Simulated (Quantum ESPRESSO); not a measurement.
# The (100) face of fcc Sr (6-atom slab): surface electronic structure

Aim: the bands that angle-resolved photoemission would see on the (100) face of fcc Sr (6-atom slab), and the vacuum level.

Program: Quantum ESPRESSO 7.5. Level of theory: DFT, PBEsol, plane waves, ultrasoft GBRV pseudopotentials, scalar-relativistic. Results are calculated unless marked as measured.

This is a report of a sequence of runs, with most program output left out.

## 1. Starting point

The cell holds 6 atoms: 6 Sr. Its edges and angles: a = 4.303 Å, b = 6.085 Å, c = 28.212 Å, α = 90.0°, β = 90.0°, γ = 135.0°. It derives from Sr. How the cell was made: stoichiometric; both faces alike. Regions: L1, 1 atom (1 Sr); L2, 1 atom (1 Sr); L3, 1 atom (1 Sr); rest, 3 atoms (3 Sr). Vacuum lies along c.

## 2. Relaxation

The cut or typed positions aren't at rest, and spectra shift with geometry, so the relaxation comes first. 2 atoms are held to stand for the bulk.

Contents of relax.in:

```
&control
  calculation = 'relax'
  prefix = 'pes'
  outdir = './tmp'
  pseudo_dir = './pp'
  tprnfor = .true.
  nstep = 45
  forc_conv_thr = 0.00117
/
&system
  ibrav = 0
  nat = 6
  ntyp = 1
  ecutwfc = 40.0
  ecutrho = 200.0
  occupations = 'smearing'
  nbnd = 38
  smearing = 'fd'
  degauss = 0.00367
/
&electrons
  conv_thr = 3.6e-08
  mixing_beta = 0.3
  electron_maxstep = 120
  mixing_mode = 'local-TF'
/
&ions
/
ATOMIC_SPECIES
Sr 87.6200 sr_pbesol_v1.uspp.F.UPF
CELL_PARAMETERS angstrom
 4.302532632 0.000000000 0.000000000
 -4.302532632 4.302532632 0.000000000
 0.000000000 0.000000000 28.211750000
ATOMIC_POSITIONS crystal
Sr 1.000000000 1.000000000 0.769599546
Sr 1.000000000 0.500000000 0.661759728
Sr 1.000000000 1.000000000 0.553919909 0 0 0
Sr 1.000000000 0.500000000 0.446080091 0 0 0
Sr 1.000000000 1.000000000 0.338240272
Sr 1.000000000 0.500000000 0.230400454
K_POINTS automatic
10 10 1 0 0 0
```

Started as:

```bash
$ OMP_NUM_THREADS=1 mpirun -n 4 pw.x -nk 4 -in relax.in > relax.out
```

Wall time 26 min (4 MPI ranks of Intel Xeon Platinum 8259CL at 2.50GHz (Skylake/Cascade Lake), shared host).

The run was cut off at its time limit.

## 3. Self-consistent run

The self-consistent run comes first.

Contents of scf.in:

```
&control
  calculation = 'scf'
  prefix = 'pes'
  outdir = './tmp'
  pseudo_dir = './pp'
  tprnfor = .true.
/
&system
  ibrav = 0
  nat = 6
  ntyp = 1
  ecutwfc = 40.0
  ecutrho = 200.0
  occupations = 'smearing'
  nbnd = 48
  smearing = 'fd'
  degauss = 0.00367
/
&electrons
  conv_thr = 3.6e-08
  mixing_beta = 0.3
  electron_maxstep = 120
  mixing_mode = 'local-TF'
/
ATOMIC_SPECIES
Sr 87.6200 sr_pbesol_v1.uspp.F.UPF
CELL_PARAMETERS angstrom
 4.302532440 0.000000000 0.000000000
 -4.302532440 4.302532440 0.000000000
 0.000000000 0.000000000 28.211748260
ATOMIC_POSITIONS crystal
Sr 1.000000000 1.000000000 0.760012390
Sr 1.000000000 0.500000000 0.660324920
Sr 1.000000000 1.000000000 0.553919910
Sr 1.000000000 0.500000000 0.446080090
Sr 1.000000000 1.000000000 0.339675080
Sr 1.000000000 0.500000000 0.239987610
K_POINTS automatic
12 12 1 0 0 0
```

Started as:

```bash
$ OMP_NUM_THREADS=1 mpirun -n 4 pw.x -nk 4 -in scf.in > scf.out
```

Run time: 3.2 min. Hardware: 4 MPI ranks; 13 min of CPU time.

Numbers from this step:

```yaml
free_energy: -5718.3125 eV
fermi_energy: 2.364 eV
```

## 4. Planar potential and vacuum level

pp.x writes the bare plus Hartree potential and average.x takes its planar mean, whose flat part in the vacuum is the vacuum level.

Contents of pp.in:

```
&inputpp
  prefix = 'pes'
  outdir = './tmp'
  filplot = 'v.dat'
  plot_num = 11
/
```

Contents of average.in:

```
1
v.dat
1.0
400
3
3.779
```

Started as:

```bash
$ OMP_NUM_THREADS=1 pp.x -in pp.in > pp.out
$ OMP_NUM_THREADS=1 average.x < average.in > average.out
```

Elapsed: 4.8 s, on 1 MPI rank.

Numbers from this step:

* work function, upper face: 2.523 eV
* work function, lower face: 2.523 eV

The planar mean, electrostatic potential oscillates, so the rows of the table below give means over windows of 2.96 Å about each position, cut where the curve ends. Its maxima inside the range that stand out by 2 % of the span (Å: eV): 8.2: 0.324, 11.1: 0.740, 14.1: 0.837, 17.1: 0.740, 20.0: 0.324. Its minima: 6.8: -12.5, 9.6: -12.0, 12.6: -12.2, 15.7: -12.2, 18.6: -12.0, 21.4: -12.5.

From the Fermi level. Planar mean, electrostatic potential against z; means over each step:

```
z (Å)  planar mean, electrostatic potential (eV)
 1.48                                       2.52
 4.44                                       1.67
 7.40                                      -4.45
10.36                                      -3.97
13.32                                      -3.97
16.28                                      -4.04
19.24                                      -4.23
22.20                                      -3.77
25.16                                       2.44
28.12                                       2.52
```

## 5. Projected DOS and spectra

projwfc.x splits the states by atom and shell, which the spectra need, since each shell has its own cross section.

Contents of projwfc.in:

```
&projwfc
  prefix = 'pes'
  outdir = './tmp'
  filpdos = 'pes'
  ngauss = 0
  degauss = 0.01102
  DeltaE = 0.05
  Emin = -27.64
  Emax = 14.36
/
```

Started as:

```bash
$ OMP_NUM_THREADS=1 mpirun -n 4 projwfc.x -in projwfc.in > projwfc.out
```

Wall time 3.8 s (4 MPI ranks); 15 s of CPU time.

Numbers from this step:

```
zero of energy                                 : Fermi level
share of occupied states in no projected shell : 5.00e-4 of the occupied states in the window
DOS at the Fermi level                         : 8.127 states/eV/cell
```

The DOS has structure finer than the step of the table below, so its rows give means over 1 eV, whole bins alone (the curve runs from -21.0 to 1.87 eV). Peaks (eV: height): total -19.0: 39.9, -18.5: 63.6, 0.7: 17.1; Sr 4d 0.7: 13.4, 1.8: 11.7; Sr 5p -1.2: 2.01, 0.1: 3.94, 0.7: 3.37, 1.7: 2.35; Sr 5s -1.8: 1.16, -1.2: 1.24, 1.4: 0.501; Sr 4p -19.0: 39.1, -18.5: 62.0.

DOS against E, zero at the Fermi level; means over each step; values in states/eV/cell:

```
E (eV)   total   Sr 4d    Sr 5p   Sr 5s   Sr 4p
   -20  6.3e-4       0   5.2e-6       0  6.2e-4
   -19    23.0   0.176    0.290  0.0508    22.5
   -18    13.0  0.0960    0.220  0.0254    12.7
   -17       0       0        0       0       0
   -16       0       0        0       0       0
   -15       0       0        0       0       0
   -14       0       0        0       0       0
   -13       0       0        0       0       0
   -12       0       0        0       0       0
   -11       0       0        0       0       0
   -10       0       0        0       0       0
    -9       0       0        0       0       0
    -8       0       0        0       0       0
    -7       0       0        0       0       0
    -6       0       0        0       0       0
    -5       0       0        0       0       0
    -4  0.0489  1.0e-4  0.00483  0.0439       0
    -3    1.29  0.0427    0.415   0.835       0
    -2    2.74   0.432     1.26    1.05       0
    -1    5.16    2.38     1.71    1.06       0
     0    9.03    6.24     2.41   0.343       0
     1    12.4    9.90     2.17   0.269       0
```

Simulated valence spectra by photon energy, shown to 13 eV, since a deeper line would dwarf them at some energies; the 100 % can be that line's tail at the edge; this run's widths, added to any smearing of the DOS itself: Gaussian 0.1 eV, Lorentzian 0.05 eV plus 0.08 an eV of depth. Intensity against binding energy, zero at the Fermi level; values in % of the maximum within 13 eV:

```
binding energy (eV)  21.2 eV  60 eV  150 eV  1486.7 eV  9251.7 eV
                 -1    0.853   3.37    2.00       5.08       5.44
                  0     65.5   55.3    62.3       61.0       32.2
                  1     66.6   83.9    74.2       81.5       97.4
                  2     14.2   43.3    26.4       40.8       83.6
                  3     2.68   26.9    12.9       24.6       61.9
                  4    0.411   6.37    3.07       9.14       12.7
                  5    0.188   5.45    2.57       9.01       10.1
                  6    0.113   5.95    2.77       10.2       10.9
                  7   0.0762   6.83    3.16       11.8       12.5
                  8   0.0551   8.07    3.71       14.1       14.7
                  9   0.0418   9.74    4.47       17.1       17.8
                 10   0.0328   12.0    5.52       21.2       22.1
                 11   0.0264   15.3    7.02       27.0       28.1
                 12        -   20.1    9.23       35.6       37.0
```

Maxima picked by a test of local sharpness, so broad peaks and shoulders can be missing; peaks within 0.45 eV of a curve's cut are left out. Valence peaks, by row:

```
photon energy (eV)  binding energy (eV)  height (% of the maximum within 13 eV)  main shell  its share (%)
              21.2               0.5036                                     100       Sr 4d          97.18
              21.2               0.1536                                   99.77       Sr 4d          97.47
                60                18.75                                    1350       Sr 4p          99.77
                60               0.6536                                     100       Sr 4d          64.76
               150                18.65                                   617.4       Sr 4p          99.46
               150               0.5536                                     100       Sr 4d          84.94
               150               0.1536                                   94.92       Sr 4d          90.41
              1487                 18.6                                    2396       Sr 4p          99.84
              1487               0.6036                                     100       Sr 4d          67.47
              1487               0.1536                                   90.06       Sr 4d          76.17
              9252                 18.6                                    2493       Sr 4p          99.86
              9252                1.754                                   89.81       Sr 5s           80.6
              9252                1.154                                     100       Sr 5s          77.17
```

Recipe: projected DOS times atomic cross section and asymmetry factor (linear light, 0° from the polarisation), occupied states only, Fermi edge at 300 K, a Lorentzian width of 0.05 eV growing by 0.08 eV per eV of binding energy, and a resolution of 0.1 eV. Each atom is damped by exp[−depth/(λ cos θ)], θ = 0° from the normal, λ from the universal curve. Curves are cut 10 eV under the photon energy, above any shell that the free atom's threshold puts out of reach, or at the lower edge of the window: 11.2 eV at 21.2 eV, 21.1 eV at 60 eV, 21.1 eV at 150 eV, 21.1 eV at 1486.7 eV and 21.1 eV at 9251.7 eV. Matrix elements of the solid and inelastic losses aren't modelled, nor non-dipole terms, which matter above 3 keV.

How the area divides among the shells (%):

```
shell  21.2 eV  60 eV  150 eV  1486.7 eV  9251.7 eV
Sr 5s      1.4    2.5     2.2        1.0        3.3
Sr 4p      0.0   94.6    90.3       97.0       96.0
Sr 5p      4.6    0.2     0.6        0.5        0.5
Sr 4d     94.0    2.6     6.9        1.6        0.2
```

At the Fermi level the DOS is 8.13 states/eV a cell, and on the broadened curves Sr 4d holds 58 % of the total there.

(Part 1 of 2 ends here.)

[Logs are printed without paths, hosts, clocks, repeated set-up lines and the standing remarks that a program may print on its own settings, such as how far it seeks lower states.]

[Hosts, paths, dates, database ids (printed as entryN), source tags and the programs' standing remarks are cut or masked in the printed files.]

[Maps of the electrostatic potential energy from the unnamed code leave out the sawtooth potential of an applied field or a dipole correction, so their vacuum need not be flat; work functions include it.]
